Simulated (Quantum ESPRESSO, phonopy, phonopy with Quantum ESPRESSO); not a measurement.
# CaSe (Fm-3m): a volume series of phonon spectra, part 2 of 2

Aim: how the vibrations of CaSe shift with volume, and the expansion that follows.

Measurements to reproduce:
- heat capacity C_P per formula unit 48.1 J/mol/K near room temperature (given in “High-Throughput Prediction of Finite-Temperature Properties using the Quasi-Harmonic Approximation”, 2016, arXiv:1603.06924)

Quantum ESPRESSO 7.5; DFT LDA, scalar-relativistic, plane waves, PseudoDojo norm-conserving pseudopotentials.

So far. Step 16 (Lattice dynamics at this volume, V/V0 0.985): The time given is that of the 2 pw.x runs on displaced cells behind this step.

The database entry behind the starting cell differs from later determinations by our own check (0.1 to 0.3 % short, probably kX units), so it need not match the best structure at ambient conditions.

## (17) Self-consistent run, V/V0 1.03

This step: DFT LDA, scalar-relativistic, plane waves, PseudoDojo norm-conserving pseudopotentials (Quantum ESPRESSO 7.5).

System of this step: CaSe. The structure is cubic, space group Fm-3m (No. 225). Conventional cell: a = 5.847 Å, b = 5.847 Å, c = 5.847 Å, α = 90.00°, β = 90.00°, γ = 90.00°. Ca has 6 Se at 2.92 Å nearest. Nearest to Se lie 6 Ca at 2.92 Å. Farther neighbours and most contacts between anions are not listed.

The input, scf.in:

```
 &control
    calculation='scf',
    prefix='x',
    outdir='./tmp',
    pseudo_dir='./pseudo',
    tprnfor=.true.,
    tstress=.true.,
 /
 &system
    ibrav=0,
    nat=2,
    ntyp=2,
    ecutwfc=86.0,
    occupations='fixed',
    nbnd=15,
 /
 &electrons
    conv_thr=1.0d-12,
    mixing_beta=0.7,
    electron_maxstep=100,
 /
ATOMIC_SPECIES
 Ca     40.0780  Ca.upf
 Se     78.9710  Se.upf
CELL_PARAMETERS angstrom
     0.000000000    2.923533545    2.923533545
     2.923533545    0.000000000    2.923533545
     2.923533545    2.923533545    0.000000000
ATOMIC_POSITIONS crystal
 Ca     0.000000000   0.000000000   0.000000000
 Se     0.500000000   0.500000000   0.500000000
K_POINTS automatic
 8 8 8 0 0 0
```

Launch:

```sh
$ OMP_NUM_THREADS=1 mpirun -n 4 pw.x -nk 4 -in scf.in > scf.out
```

It took 8.7 s on 4 MPI ranks of Intel Xeon 6975P-C (Granite Rapids), shared host.

The run ends at a pressure of -1.60 GPa.

## (18) Born charges and dielectric tensor

The input, ph.in:

```
phonons
 &inputph
    prefix='x',
    outdir='./tmp',
    fildyn='x.dyn',
    tr2_ph=1.0d-18,
    epsil=.true.,
 /
0.000000000 0.000000000 0.000000000
```

scf.in is that of step 17.

Launch:

```sh
$ OMP_NUM_THREADS=1 mpirun -n 4 ph.x -nk 4 -in ph.in > ph.out
```

Run time: 2.6 min. Hardware: 4 MPI ranks.

The Born charges sum to zero within 0.0062 e; the rest is removed before use. Acoustic frequencies in this log differ from zero by the error of the sum rule, which ph.x does not impose.

## (19) Forces on a displaced cell

System of this step: CaSe. The structure is orthorhombic, space group Imm2 (No. 44). The conventional cell has a = 8.269 Å, b = 11.694 Å, c = 8.269 Å, α = 90.00°, β = 90.00°, γ = 90.00°. Nearest to Ca lie 6 Se at 2.91 to 2.94 Å. Nearest to Ca lie 6 Se at 2.92 Å. Nearest to Se lie 6 Ca at 2.92 Å. Farther neighbours and most contacts between anions are not listed.

The input, disp-00001.in:

```
 &control
    calculation='scf',
    prefix='x',
    outdir='./tmp',
    pseudo_dir='./pseudo',
    tprnfor=.true.,
    disk_io='none',
 /
 &system
    ibrav=0,
    nat=16,
    ntyp=2,
    ecutwfc=86.0,
    occupations='fixed',
    nbnd=106,
 /
 &electrons
    conv_thr=1.0d-11,
    mixing_beta=0.7,
    electron_maxstep=100,
 /
ATOMIC_SPECIES
 Ca     40.0780  Ca.upf
 Se     78.9710  Se.upf
CELL_PARAMETERS angstrom
     0.000000000    5.847067091    5.847067091
     5.847067091    0.000000000    5.847067091
     5.847067091    5.847067091    0.000000000
ATOMIC_POSITIONS crystal
 Ca     0.002418672   0.000000000   0.000000000
 Ca     0.500000000   0.000000000   0.000000000
 Ca     0.000000000   0.500000000   0.000000000
 Ca     0.500000000   0.500000000   0.000000000
 Ca     0.000000000   0.000000000   0.500000000
 Ca     0.500000000   0.000000000   0.500000000
 Ca     0.000000000   0.500000000   0.500000000
 Ca     0.500000000   0.500000000   0.500000000
 Se     0.250000000   0.250000000   0.250000000
 Se     0.750000000   0.250000000   0.250000000
 Se     0.250000000   0.750000000   0.250000000
 Se     0.750000000   0.750000000   0.250000000
 Se     0.250000000   0.250000000   0.750000000
 Se     0.750000000   0.250000000   0.750000000
 Se     0.250000000   0.750000000   0.750000000
 Se     0.750000000   0.750000000   0.750000000
K_POINTS automatic
 3 3 3 0 0 0
```

Launch:

```sh
$ OMP_NUM_THREADS=1 mpirun -n 2 pw.x -nk 2 -in disp-00001.in > disp-00001.out
```

Wall time 8.2 min (2 MPI ranks).

## (20) Lattice dynamics at this volume, V/V0 1.03

This step: DFT LDA, scalar-relativistic, plane waves, PseudoDojo norm-conserving pseudopotentials (phonopy with Quantum ESPRESSO 4.10.0 / 7.5).

It took 8.2 min on 4 threads; 32 min of CPU time.

No mode is imaginary beyond numerical noise along the path. The highest zone-centre mode (no LO–TO term) moved by -6.1 % for a volume change of +3.0 %.

The time given is that of the 2 pw.x runs on displaced cells behind this step.

## (21) Ground state at this cell, V/V0 0.97

This step: DFT LDA, scalar-relativistic, plane waves, PseudoDojo norm-conserving pseudopotentials (Quantum ESPRESSO 7.5).

System of this step: CaSe. Symmetry: Fm-3m, No. 225, cubic system. The conventional cell has a = 5.731 Å, b = 5.731 Å, c = 5.731 Å, α = 90.00°, β = 90.00°, γ = 90.00°. Nearest to Ca lie 6 Se at 2.87 Å. Nearest to Se lie 6 Ca at 2.87 Å. Farther neighbours and most contacts between anions are not listed.

scf.in: that of step 18 with these lines changed.

```diff
@@ -25,5 +25,5 @@
 CELL_PARAMETERS angstrom
-     0.000000000    2.923533545    2.923533545
-     2.923533545    0.000000000    2.923533545
-     2.923533545    2.923533545    0.000000000
+     0.000000000    2.865626500    2.865626500
+     2.865626500    0.000000000    2.865626500
+     2.865626500    2.865626500    0.000000000
 ATOMIC_POSITIONS crystal
```

Launch:

```sh
$ OMP_NUM_THREADS=1 mpirun -n 4 pw.x -nk 4 -in scf.in > scf.out
```

Elapsed: 7.9 s, on 4 MPI ranks; 31 s of CPU time.

The run ends at a pressure of 1.85 GPa.

## (22) Zone-centre response

ph.in is that of step 18.

scf.in is that of step 21.

Launch:

```sh
$ OMP_NUM_THREADS=1 mpirun -n 4 ph.x -nk 4 -in ph.in > ph.out
```

Wall time 2.4 min (4 MPI ranks).

The Born charges sum to zero within 0.0076 e; the rest is removed before use. Acoustic frequencies in this log differ from zero by the error of the sum rule, which ph.x does not impose.

## (23) A displaced supercell

System of this step: CaSe. It takes space group Imm2 (No. 44, orthorhombic). The conventional cell has a = 8.105 Å, b = 11.463 Å, c = 8.105 Å, α = 90.00°, β = 90.00°, γ = 90.00°. Ca has 6 Se at 2.85 to 2.88 Å nearest. Ca has 6 Se at 2.87 Å nearest. Nearest to Se lie 6 Ca at 2.87 Å. Farther neighbours and most contacts between anions are not listed.

disp-00001.in: that of step 19 with these lines changed.

```diff
@@ -25,7 +25,7 @@
 CELL_PARAMETERS angstrom
-     0.000000000    5.847067091    5.847067091
-     5.847067091    0.000000000    5.847067091
-     5.847067091    5.847067091    0.000000000
+     0.000000000    5.731252999    5.731252999
+     5.731252999    0.000000000    5.731252999
+     5.731252999    5.731252999    0.000000000
 ATOMIC_POSITIONS crystal
- Ca     0.002418672   0.000000000   0.000000000
+ Ca     0.002467547   0.000000000   0.000000000
  Ca     0.500000000   0.000000000   0.000000000
```

Launch:

```sh
$ OMP_NUM_THREADS=1 mpirun -n 2 pw.x -nk 2 -in disp-00001.in > disp-00001.out
```

It took 7.3 min on 2 MPI ranks.

## (24) Phonons, V/V0 0.97

This step: DFT LDA, scalar-relativistic, plane waves, PseudoDojo norm-conserving pseudopotentials (phonopy with Quantum ESPRESSO 4.10.0 / 7.5).

Run time: 7.4 min. Hardware: 4 threads.

Phonopy, LO-TO term from ph.x's tensors. Phonon branches along the path, in cm⁻¹:

```tsv
point	branch 1	branch 2	branch 3	branch 4	branch 5	branch 6
Γ	0	0	0	203	203	277
halfway	69	69	147	212	212	230
X	83	83	123	211	211	225
halfway	88	99	121	207	214	225
U	102	116	129	197	221	226
jump to K	102	116	129	197	221	226
halfway	79	114	138	173	217	258
Γ	0	0	0	203	203	277
halfway	88	88	118	192	192	274
L	134	134	168	174	174	271
halfway	119	120	149	185	205	248
W	108	108	138	194	223	223
halfway	92	111	119	204	216	225
X	83	83	123	211	211	225
```

No mode is imaginary beyond numerical noise along the path. The highest zone-centre mode (no LO–TO term) moved by +6.3 % for a volume change of -3.0 %.

The time given is that of the 2 pw.x runs on displaced cells behind this step.

## (25) Self-consistent run, V/V0 1.05

This step: DFT LDA, scalar-relativistic, plane waves, PseudoDojo norm-conserving pseudopotentials (Quantum ESPRESSO 7.5).

System of this step: CaSe. Symmetry: Fm-3m, No. 225, cubic system. Conventional cell: a = 5.885 Å, b = 5.885 Å, c = 5.885 Å, α = 90.00°, β = 90.00°, γ = 90.00°. Nearest to Ca lie 6 Se at 2.94 Å. Nearest to Se lie 6 Ca at 2.94 Å. Farther neighbours and most contacts between anions are not listed.

scf.in: that of step 22 with these lines changed.

```diff
@@ -25,5 +25,5 @@
 CELL_PARAMETERS angstrom
-     0.000000000    2.865626500    2.865626500
-     2.865626500    0.000000000    2.865626500
-     2.865626500    2.865626500    0.000000000
+     0.000000000    2.942334921    2.942334921
+     2.942334921    0.000000000    2.942334921
+     2.942334921    2.942334921    0.000000000
 ATOMIC_POSITIONS crystal
```

Launch:

```sh
$ OMP_NUM_THREADS=1 mpirun -n 4 pw.x -nk 4 -in scf.in > scf.out
```

Elapsed: 8.6 s, on 4 MPI ranks; 33 s of CPU time.

The run ends at a pressure of -2.53 GPa.

## (26) Born charges and dielectric tensor

ph.in is that of step 22.

scf.in is that of step 25.

Launch:

```sh
$ OMP_NUM_THREADS=1 mpirun -n 4 ph.x -nk 4 -in ph.in > ph.out
```

The job ended after 2.5 min (4 MPI ranks; 10 min of CPU time).

ε∞:

```
5.91 0.00 0.00
0.00 5.91 0.00
0.00 0.00 5.91
```

The Born charges sum to zero within 0.0059 e; the rest is removed before use. Acoustic frequencies in this log differ from zero by the error of the sum rule, which ph.x does not impose.

## (27) A displaced supercell

System of this step: CaSe. The structure is orthorhombic, space group Imm2 (No. 44). The conventional cell has a = 8.322 Å, b = 11.769 Å, c = 8.322 Å, α = 90.00°, β = 90.00°, γ = 90.00°. Nearest to Ca lie 6 Se at 2.93 to 2.96 Å. Nearest to Ca lie 6 Se at 2.94 Å. Ca has 6 Se at 2.94 Å nearest. Nearest to Se lie 6 Ca at 2.94 Å. Farther neighbours and most contacts between anions are not listed.

disp-00001.in: that of step 23 with these lines changed.

```diff
@@ -25,7 +25,7 @@
 CELL_PARAMETERS angstrom
-     0.000000000    5.731252999    5.731252999
-     5.731252999    0.000000000    5.731252999
-     5.731252999    5.731252999    0.000000000
+     0.000000000    5.884669842    5.884669842
+     5.884669842    0.000000000    5.884669842
+     5.884669842    5.884669842    0.000000000
 ATOMIC_POSITIONS crystal
- Ca     0.002467547   0.000000000   0.000000000
+ Ca     0.002403216   0.000000000   0.000000000
  Ca     0.500000000   0.000000000   0.000000000
```

Launch:

```sh
$ OMP_NUM_THREADS=1 mpirun -n 2 pw.x -nk 2 -in disp-00001.in > disp-00001.out
```

Wall time 7.3 min (2 MPI ranks); 15 min of CPU time.

## (28) Lattice dynamics at this volume, V/V0 1.05

This step: DFT LDA, scalar-relativistic, plane waves, PseudoDojo norm-conserving pseudopotentials (phonopy with Quantum ESPRESSO 4.10.0 / 7.5).

The job ended after 7.7 min (4 threads; 30 min of CPU time).

Phonopy, LO-TO term from ph.x's tensors. The phonon branches at the labelled points (cm⁻¹):

```tsv
point	branch 1	branch 2	branch 3	branch 4	branch 5	branch 6
Γ	0	0	0	172	172	253
halfway	68	68	126	180	180	211
X	84	84	123	176	176	187
halfway	86	96	121	173	180	188
U	94	115	120	164	190	191
jump to K	94	115	120	164	190	191
halfway	78	97	122	145	185	237
Γ	0	0	0	172	172	253
halfway	77	77	108	163	163	251
L	116	116	147	147	153	249
halfway	108	110	136	156	172	222
W	107	107	122	168	187	187
halfway	92	103	119	173	181	188
X	84	84	123	176	176	187
```

No mode is imaginary beyond numerical noise along the path. The highest zone-centre mode (no LO–TO term) moved by -10.1 % for a volume change of +5.0 %.

The time given is that of the 2 pw.x runs on displaced cells behind this step.

## (29) How the modes move with volume

This step: DFT LDA, scalar-relativistic, plane waves, PseudoDojo norm-conserving pseudopotentials (phonopy 4.10.0).

This step gave:

```yaml
share_of_modes_with_a_negative_grueneisen_parameter: 0.003
```

Mean Grüneisen, by row:

```tsv
T (K)	heat-capacity-weighted mean	root mean square
50	1.146	1.329
100	1.355	1.512
200	1.421	1.564
300	1.433	1.573
500	1.439	1.578
800	1.441	1.579
```

Table of mean mode Grueneisen parameter by wavenumber:

```tsv
wavenumber (cm⁻¹)	mean mode Grueneisen parameter
4	-
13	-
31	1.64
40	0.646
58	0.635
67	0.661
76	0.907
94	0.736
102	0.857
111	1.02
129	1.22
138	1.19
156	1.61
165	2.12
174	2.14
192	2.1
201	2.09
210	2.05
227	1.48
236	1.29
254	1.14
263	1.11
```

Volume series, by row:

```tsv
V/V0	V (Å³/atom)	pressure (GPa)	E - E0 (meV/atom)	gap (eV)	zero-point energy (meV/atom)	lowest on the path (cm⁻¹)	highest at Gamma without the LO-TO term (cm⁻¹)
0.97	23.53	1.855	4.126	1.624	30.66	0	203.2
0.985	23.9	0.889	1.008	1.669	29.95	0	197.1
1	24.26	-0.004	0	1.713	29.26	0	191.1
1.015	24.62	-0.831	0.946	1.754	28.59	0	185.2
1.03	24.99	-1.597	3.699	1.793	27.92	0	179.4
1.05	25.47	-2.53	9.953	1.842	27.06	0	171.7
```

Table of optical frequency at Gamma without the LO-TO term, mode 4 by V/V0:

```tsv
V/V0	optical frequency at Gamma without the LO-TO term, mode 4 (cm⁻¹)
0.9700	203
0.9850	197
1.0000	191
1.0150	185
1.0300	179
1.0500	172
```

Grüneisen at points, by row:

```tsv
point	branch	frequency (cm⁻¹)	mode Grüneisen parameter
Γ	4	191.1	2.08
Γ	6	267.4	1.11
X	1	83.4	-0.03
X	3	123.2	0.01
X	4	197.6	2.22
X	6	209.9	2.29
U	1	98.7	1
U	2	115.7	0.07
U	3	125.6	0.86
U	4	184.3	2.24
U	5	209.4	1.8
U	6	211.6	2.17
K	1	98.7	1
K	2	115.7	0.07
K	3	125.6	0.86
K	4	184.3	2.24
K	5	209.4	1.8
K	6	211.6	2.17
L	1	127.1	1.8
L	3	161.9	1.18
L	4	163.3	2.06
L	6	262.2	1.08
W	1	107.7	0.06
W	3	131.7	1.59
W	4	183.7	1.78
W	5	208.9	2.16
```

## (30) Quasi-harmonic fit by phonopy

This step gave:

- volume expansion coefficient at 300 K: 43.55 1e-6/K
- isothermal bulk modulus at 300 K: 53.89 GPa
- C_P at 300 K: 24.21 J/mol-atom/K
- Grüneisen parameter at 300 K: 1.465

Energy (each curve on its own zero) against volume; values in meV/atom:

```tsv
volume (Å³/atom)	static	F at 0 K	F at 300 K	F at 900 K
23.532	4.13	5.88	8.68	17.1
23.896	1.01	2.06	3.78	8.94
24.260	0	0.35	0.99	2.85
24.624	0.95	0.63	0.17	-1.25
24.988	3.7	2.71	1.12	-3.67
25.473	9.95	8.11	4.99	-4.25
```

Phonopy-qha, vinet fit of F(V) at each temperature; no electronic free energy. Qha vinet, by row:

```tsv
T (K)	fitted volume (Å³/atom)	alpha_V (1e-6/K)	B_T (GPa)	C_P (J/mol-atom/K)	Grueneisen
100	24.42	27.3	56.05	16.6	1.355
150	24.46	35.67	55.55	20.74	1.419
200	24.5	39.7	55.01	22.61	1.443
250	24.55	42	54.45	23.61	1.456
300	24.61	43.55	53.89	24.21	1.465
350	24.66	44.71	53.32	24.62	1.472
400	24.72	45.68	52.75	24.93	1.478
450	24.77	46.53	52.18	25.18	1.484
500	24.83	47.32	51.6	25.38	1.49
550	24.89	48.07	51.02	25.57	1.495
600	24.95	48.79	50.43	25.73	1.5
650	25.01	49.52	49.85	25.89	1.506
700	25.07	50.24	49.26	26.05	1.511
750	25.14	50.96	48.66	26.2	1.517
800	25.2	51.7	48.06	26.34	1.522
```

Volume expansion coefficient, phonopy-qha, Vinet against temperature:

```tsv
temperature (K)	volume expansion coefficient, phonopy-qha, Vinet (1e-6/K)
75	19.9
100	27.3
125	32.3
150	35.7
175	38
200	39.7
225	41.0
250	42
275	42.8
300	43.5
325	44.2
350	44.7
375	45.2
400	45.7
425	46.1
450	46.5
475	46.9
500	47.3
525	47.7
550	48.1
575	48.4
600	48.8
625	49.2
650	49.5
675	49.9
700	50.2
725	50.6
750	51.0
775	51.3
800	51.7
```

The fit gives a volume expansion of 43.5 × 10⁻⁶/K at 300 K.

## (31) Summary of results

```
volume expansion coefficient at 300 K  : 43.55 1e-6/K
isothermal bulk modulus at 300 K       : 53.89 GPa
C_P at 300 K                           : 24.21 J/mol-atom/K
Grüneisen parameter at 300 K           : 1.465
mean mode Grüneisen parameter at 300 K : 1.43
```

In words: Near room temperature CaSe expands by 43.5 × 10⁻⁶/K in volume by LDA, with C_P = 24.2 J/(mol K) per mole of atoms and B_T = 53.9 GPa. The q-mesh is coarse, and the expansion can converge slowly with it. The table stops at 800 K because beyond it the fitted volume comes within 1 % of the largest computed cell, where the fit loses its support. C_P at room temperature is 97 % of the classical 3R an atom. A measured heat capacity per formula unit near room temperature is 48.1 J/mol/K (arXiv:1603.06924); the calculated 48.4 J/mol/K differs by +1 %. The heat-capacity-weighted Grüneisen parameter goes from 1.15 at 50 K to 1.44 at 800 K. Weighting γ by the density of states and each mode's heat capacity at 300 K, modes below 90 cm⁻¹ give about 5 % of the sum of γC that drives the expansion, those up to 180 cm⁻¹ 48 % and the rest 48 %. Among the labelled points γ is largest for branch 6 at X (210 cm⁻¹, 2.3) and most negative for branch 1 at X (83.4 cm⁻¹, -0.03). The supercell is small: only its own wavevectors are exact, and branches between them are interpolated and can be misplaced.

[Logs are printed without paths, hosts, clocks, repeated set-up lines and the standing remarks that a program may print on its own settings, such as how far it seeks lower states.]

[Hosts, paths, dates, database ids (printed as entryN), source tags and the programs' standing remarks are cut or masked in the printed files.]

[A step with changed settings may run another functional than the one named; its input shows which.]

[Of the runs on displaced cells, only some may be shown.]
